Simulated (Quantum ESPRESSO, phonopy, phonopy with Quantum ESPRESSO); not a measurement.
# LiH (Fm-3m): a volume series of phonon spectra, part 8 of 8

Wanted: mode Grüneisen parameters of LiH and a free-energy fit over volumes.

Measurements to reproduce:
- heat capacity C_P per formula unit 28.1 J/mol/K and bulk modulus 33.7 GPa near room temperature (given in “High-Throughput Prediction of Finite-Temperature Properties using the Quasi-Harmonic Approximation”, 2016, arXiv:1603.06924)

Quantum ESPRESSO 7.5; DFT LDA, scalar-relativistic, plane waves, GBRV ultrasoft pseudopotentials.

So far. Step 24 (Phonons, V/V0 0.97): No mode is imaginary beyond numerical noise along the path. The highest zone-centre mode (no LO–TO term) moved by +4.6 % for a volume change of -3.0 %. Step 24 (Phonons, V/V0 0.97): The time given is that of the 2 pw.x runs on displaced cells behind this step, not all of which are shown.

The database entry behind the starting cell differs from later determinations by our own check (the deuteride, about 0.2 % short), so it need not match the best structure at ambient conditions.

### 25. Self-consistent run, V/V0 1.05

A tight ground state at this cell gives the energy and pressure of this member.

This step: DFT LDA, scalar-relativistic, plane waves, GBRV ultrasoft pseudopotentials (Quantum ESPRESSO 7.5).

System of this step: LiH. The structure is cubic, space group Fm-3m (No. 225). Conventional cell: a = 3.974 Å, b = 3.974 Å, c = 3.974 Å, α = 90.00°, β = 90.00°, γ = 90.00°. Nearest to Li lie 6 H at 1.99 Å. Nearest to H lie 6 Li at 1.99 Å. Farther neighbours are not listed.

File scf.in:

```
 &control
    calculation='scf',
    prefix='x',
    outdir='./tmp',
    pseudo_dir='./pseudo',
    tprnfor=.true.,
    tstress=.true.,
 /
 &system
    ibrav=0,
    nat=2,
    ntyp=2,
    ecutwfc=45.0,
    ecutrho=270.0,
    occupations='fixed',
    nbnd=4,
 /
 &electrons
    conv_thr=1.0d-12,
    mixing_beta=0.7,
    electron_maxstep=100,
 /
ATOMIC_SPECIES
 Li      6.9400  Li.upf
 H       1.0080  H.upf
CELL_PARAMETERS angstrom
     0.000000000    1.987156598    1.987156598
     1.987156598    0.000000000    1.987156598
     1.987156598    1.987156598    0.000000000
ATOMIC_POSITIONS crystal
 Li     0.000000000   0.000000000   0.000000000
 H      0.500000000   0.500000000   0.500000000
K_POINTS automatic
 12 12 12 0 0 0
```

Launch:

```bash
OMP_NUM_THREADS=1 mpirun -n 8 pw.x -nk 8 -in scf.in > scf.out
```

Log:

```text
[banner, memory and clock lines left out]
Program PWSCF v.7.5

     Message from routine setup:
     using ibrav=0 with symmetry is DISCOURAGED, use correct ibrav instead

     G-vector sticks info

     bravais-lattice index     =            0
     lattice parameter (alat)  =       5.3106  a.u.
     unit-cell volume          =     105.9066 (a.u.)^3
     number of atoms/cell      =            2
     number of atomic types    =            2
     number of electrons       =         4.00
[...]
atom    2 type  2   force =     0.00000000    0.00000000   -0.00000000

     Total force =     0.000000     Total SCF correction =     0.000000

     Computing stress (Cartesian axis) and pressure

          total   stress  (Ry/bohr**3)                   (kbar)     P=      -18.31
  -0.00012448  -0.00000000  -0.00000000          -18.31       -0.00       -0.00
  -0.00000000  -0.00012448   0.00000000           -0.00      -18.31        0.00
  -0.00000000  -0.00000000  -0.00012448           -0.00       -0.00      -18.31

     XML data file, charge density, pseudopotentials, collected wavefunctions
[key lines of the parts left out:]
!    total energy              =     -15.51322793 Ry
convergence has been achieved in   9 iterations
```

Run time: 1.2 s. Hardware: 8 MPI ranks of Arm Neoverse V1, shared host.

The run ends at a pressure of -1.83 GPa.

### 26. Zone-centre response

In a polar crystal the Born charges and ε∞ give the long-range dipole term that a finite supercell misses.

File ph.in:

```
phonons
 &inputph
    prefix='x',
    outdir='./tmp',
    fildyn='x.dyn',
    tr2_ph=1.0d-18,
    epsil=.true.,
 /
0.000000000 0.000000000 0.000000000
```

scf.in is that of step 25.

Launch:

```bash
OMP_NUM_THREADS=1 mpirun -n 8 ph.x -nk 8 -in ph.in > ph.out
```

Log:

```text
[banner, memory and clock lines left out]
Program PHONON v.7.5

     ./tmp/x.save/

     IMPORTANT: XC functional enforced from input :
     Exchange-correlation= PZ
                           (   1   1   0   0   0   0   0)
     Any further DFT definition will be discarded
     Please, verify this is what you really want

     G-vector sticks info

     Reading collected, re-writing distributed wavefunctions in ./tmp/

     Number and degeneracy of irreps per q-point
       N         xq(1)         xq(2)         xq(3)   N irreps
[...]
freq (    1) =      -0.869980 [THz] =     -29.019403 [cm-1]
     freq (    2) =      -0.869980 [THz] =     -29.019403 [cm-1]
     freq (    3) =      -0.869980 [THz] =     -29.019403 [cm-1]
     freq (    4) =      17.997623 [THz] =     600.336092 [cm-1]
     freq (    5) =      17.997623 [THz] =     600.336092 [cm-1]
     freq (    6) =      17.997623 [THz] =     600.336092 [cm-1]
 **************************************************************************

     Mode symmetry, O_h (m-3m)  point group:

     freq (   1-   3) =        -29.0  [cm-1]   --> T_1u G_15  G_4- I
     freq (   4-   6) =        600.3  [cm-1]   --> T_1u G_15  G_4- I
```

Wall time 5.9 s (8 MPI ranks).

The Born charges sum to zero within 0.0060 e; the rest is removed before use. Acoustic frequencies in this log differ from zero by the error of the sum rule, which ph.x does not impose.

### 27. A displaced supercell

One atom (for the harmonic constants) or a pair of atoms (for the cubic ones) is moved by a few hundredths of an ångström; the forces on all atoms give a column of force constants. The threshold is tight because the forces are small.

System of this step: LiH. The cell holds 128 atoms: 64 Li and 64 H. Cell: a = 11.241 Å, b = 11.241 Å, c = 11.241 Å, α = 60.0°, β = 60.0°, γ = 60.0°. It derives from LiH, repeated 4×4×4.

File disp-00001.in:

```
 &control
    calculation='scf',
    prefix='x',
    outdir='./tmp',
    pseudo_dir='./pseudo',
    tprnfor=.true.,
    disk_io='none',
 /
 &system
    ibrav=0,
    nat=128,
    ntyp=2,
    ecutwfc=45.0,
    ecutrho=270.0,
    occupations='fixed',
    nbnd=130,
 /
 &electrons
    conv_thr=1.0d-11,
    mixing_beta=0.7,
    electron_maxstep=100,
 /
ATOMIC_SPECIES
 Li      6.9400  Li.upf
 H       1.0080  H.upf
CELL_PARAMETERS angstrom
     0.000000000    7.948626390    7.948626390
     7.948626390    0.000000000    7.948626390
     7.948626390    7.948626390    0.000000000
ATOMIC_POSITIONS crystal
 Li     0.001779192   0.000000000   0.000000000
 Li     0.250000000   0.000000000   0.000000000
 Li     0.500000000   0.000000000   0.000000000
 Li     0.750000000   0.000000000   0.000000000
 Li     0.000000000   0.250000000   0.000000000
 Li     0.250000000   0.250000000   0.000000000
 Li     0.500000000   0.250000000   0.000000000
 Li     0.750000000   0.250000000   0.000000000
 Li     0.000000000   0.500000000   0.000000000
 Li     0.250000000   0.500000000   0.000000000
 Li     0.500000000   0.500000000   0.000000000
 Li     0.750000000   0.500000000   0.000000000
 Li     0.000000000   0.750000000   0.000000000
 Li     0.250000000   0.750000000   0.000000000
 Li     0.500000000   0.750000000   0.000000000
 Li     0.750000000   0.750000000   0.000000000
 Li     0.000000000   0.000000000   0.250000000
 Li     0.250000000   0.000000000   0.250000000
 Li     0.500000000   0.000000000   0.250000000
 Li     0.750000000   0.000000000   0.250000000
 Li     0.000000000   0.250000000   0.250000000
 Li     0.250000000   0.250000000   0.250000000
 Li     0.500000000   0.250000000   0.250000000
 Li     0.750000000   0.250000000   0.250000000
 Li     0.000000000   0.500000000   0.250000000
 Li     0.250000000   0.500000000   0.250000000
 Li     0.500000000   0.500000000   0.250000000
 Li     0.750000000   0.500000000   0.250000000
 Li     0.000000000   0.750000000   0.250000000
 Li     0.250000000   0.750000000   0.250000000
[... 92 atom lines left out ...]
 H      0.625000000   0.625000000   0.875000000
 H      0.875000000   0.625000000   0.875000000
 H      0.125000000   0.875000000   0.875000000
 H      0.375000000   0.875000000   0.875000000
 H      0.625000000   0.875000000   0.875000000
 H      0.875000000   0.875000000   0.875000000
K_POINTS automatic
 2 2 2 0 0 0
```

Launch:

```bash
OMP_NUM_THREADS=1 mpirun -n 4 pw.x -nk 4 -in disp-00001.in > disp-00001.out
```

Log:

```text
[banner, memory and clock lines left out]
Program PWSCF v.7.5

     Message from routine setup:
     using ibrav=0 with symmetry is DISCOURAGED, use correct ibrav instead

     G-vector sticks info

     bravais-lattice index     =            0
     lattice parameter (alat)  =      21.2425  a.u.
     unit-cell volume          =    6778.0201 (a.u.)^3
     number of atoms/cell      =          128
     number of atomic types    =            2
     number of electrons       =       256.00
[...]
atom    1 type  1   force =    -0.00000000   -0.00179837   -0.00179837
     atom    2 type  1   force =    -0.00000000    0.00034159    0.00034159
     atom    3 type  1   force =     0.00000000    0.00003341    0.00003341
[...]
atom  127 type  2   force =     0.00000002   -0.00001905   -0.00001905
     atom  128 type  2   force =    -0.00005732   -0.00002347   -0.00002347

     Total force =     0.002844     Total SCF correction =     0.000002
     Message from routine punch:
     Nothing written, as per user request (disk_io='none')
[key lines of the parts left out:]
!    total energy              =    -992.84554606 Ry
convergence has been achieved in  15 iterations
```

The job ended after 16 min (4 MPI ranks).

### 28. Lattice dynamics at this volume, V/V0 1.05

This step: DFT LDA, scalar-relativistic, plane waves, GBRV ultrasoft pseudopotentials (phonopy with Quantum ESPRESSO 4.10.0 / 7.5).

The job ended after 16 min (8 threads).

No mode is imaginary beyond numerical noise along the path. The highest zone-centre mode (no LO–TO term) moved by -7.3 % for a volume change of +5.0 %.

The time given is that of the 2 pw.x runs on displaced cells behind this step, not all of which are shown.

### 29. How the modes move with volume

This step: DFT LDA, scalar-relativistic, plane waves, GBRV ultrasoft pseudopotentials (phonopy 4.10.0).

Numbers from this step:

- share of modes with a negative Grüneisen parameter: 0

Mean Grüneisen, by row:

```tsv
T (K)	heat-capacity-weighted mean	root mean square
50	0.995	1.048
100	1.064	1.089
200	1.068	1.086
300	1.057	1.074
500	1.038	1.056
800	1.026	1.045
```

The mean mode Grueneisen parameter by wavenumber:

```tsv
wavenumber (cm⁻¹)	mean mode Grueneisen parameter
18	-
55	0.717
129	0.922
166	0.936
239	1.05
276	1.09
313	1.13
386	1.08
423	1.11
460	1.04
533	0.818
570	-
644	1.49
680	1.44
717	1.37
791	1.21
827	1.14
864	1.05
938	0.895
974	0.829
1048	0.723
1085	0.678
```

Volume series, by row:

```tsv
V/V0	V (Å³/atom)	pressure (GPa)	E - E0 (meV/atom)	gap (eV)	zero-point energy (meV/atom)	lowest on the path (cm⁻¹)	highest at Gamma without the LO-TO term (cm⁻¹)
0.97	7.249	1.297	0.902	2.506	121.1	0.1	676.7
0.985	7.361	0.624	0.226	2.523	119.3	0.1	661.7
1	7.473	-0.005	0	2.539	117.6	0.1	647
1.015	7.585	-0.595	0.206	2.554	115.9	0.1	632.6
1.03	7.697	-1.148	0.812	2.569	114.2	0.1	618.5
1.05	7.847	-1.831	2.199	2.588	112	0.1	599.8
```

Optical frequency at Gamma without the LO-TO term, mode 4 against V/V0:

```tsv
V/V0	optical frequency at Gamma without the LO-TO term, mode 4 (cm⁻¹)
0.9700	677
0.9850	662
1.0000	647
1.0150	633
1.0300	618
1.0500	600
```

Grüneisen at points, by row:

```tsv
point	branch	frequency (cm⁻¹)	mode Grüneisen parameter
Γ	4	647	1.5
Γ	6	1096	0.63
X	1	336.5	0.92
X	3	450.6	1.27
X	4	858.3	1.02
X	6	1047	0.74
U	1	332.7	1.11
U	2	411.8	0.94
U	3	422.9	1.21
U	4	859.6	1.05
U	5	961	0.87
U	6	995.5	0.8
K	1	332.7	1.11
K	2	411.8	0.94
K	3	422.9	1.21
K	4	859.6	1.05
K	5	961	0.87
K	6	995.5	0.8
L	1	299.2	1.25
L	3	539.6	0.78
L	4	834.7	1.16
L	6	1077	0.7
W	1	373.5	1.03
W	2	402.5	1.13
W	4	913.1	0.95
W	5	959.4	0.86
```

### 30. Quasi-harmonic fit by phonopy

Energy (each curve on its own zero) against volume; values in meV/atom:

```tsv
volume (Å³/atom)	static	F at 0 K	F at 300 K	F at 600 K
7.249	0.9	5.32	6.04	8.19
7.361	0.23	2.86	3.3	4.61
7.473	0	0.89	1.06	1.53
7.585	0.21	-0.61	-0.73	-1.1
7.697	0.81	-1.66	-2.07	-3.27
7.847	2.2	-2.46	-3.26	-5.62
```

### 31. What came out

```yaml
mean_mode_grueneisen_parameter_at_300_k: 1.06
```

**Reading.** The free-energy minimum reaches the edge of the computed volumes already at low temperature, so no expansion is given. The heat-capacity-weighted Grüneisen parameter goes from 0.995 at 50 K to 1.03 at 800 K. Weighting γ by the density of states and each mode's heat capacity at 300 K, modes below 370 cm⁻¹ give about 52 % of the sum of γC that drives the expansion, those up to 750 cm⁻¹ 26 % and the rest 22 %. Among the labelled points γ is largest for branch 4 at Γ (647 cm⁻¹, 1.5) and smallest for branch 6 at Γ (1096 cm⁻¹, 0.63).

[Logs are printed without paths, hosts, clocks, repeated set-up lines and the standing remarks that a program may print on its own settings, such as how far it seeks lower states.]

[Hosts, paths, dates, database ids (printed as entryN), source tags and the programs' standing remarks are cut or masked in the printed files.]

[A step with changed settings may run another functional than the one named; its input shows which.]

[Pressures of single members of a volume series are the stress at the run's cutoff; with an incomplete basis they can lie off −dE/dV of the same runs, and they are not shown converged.]
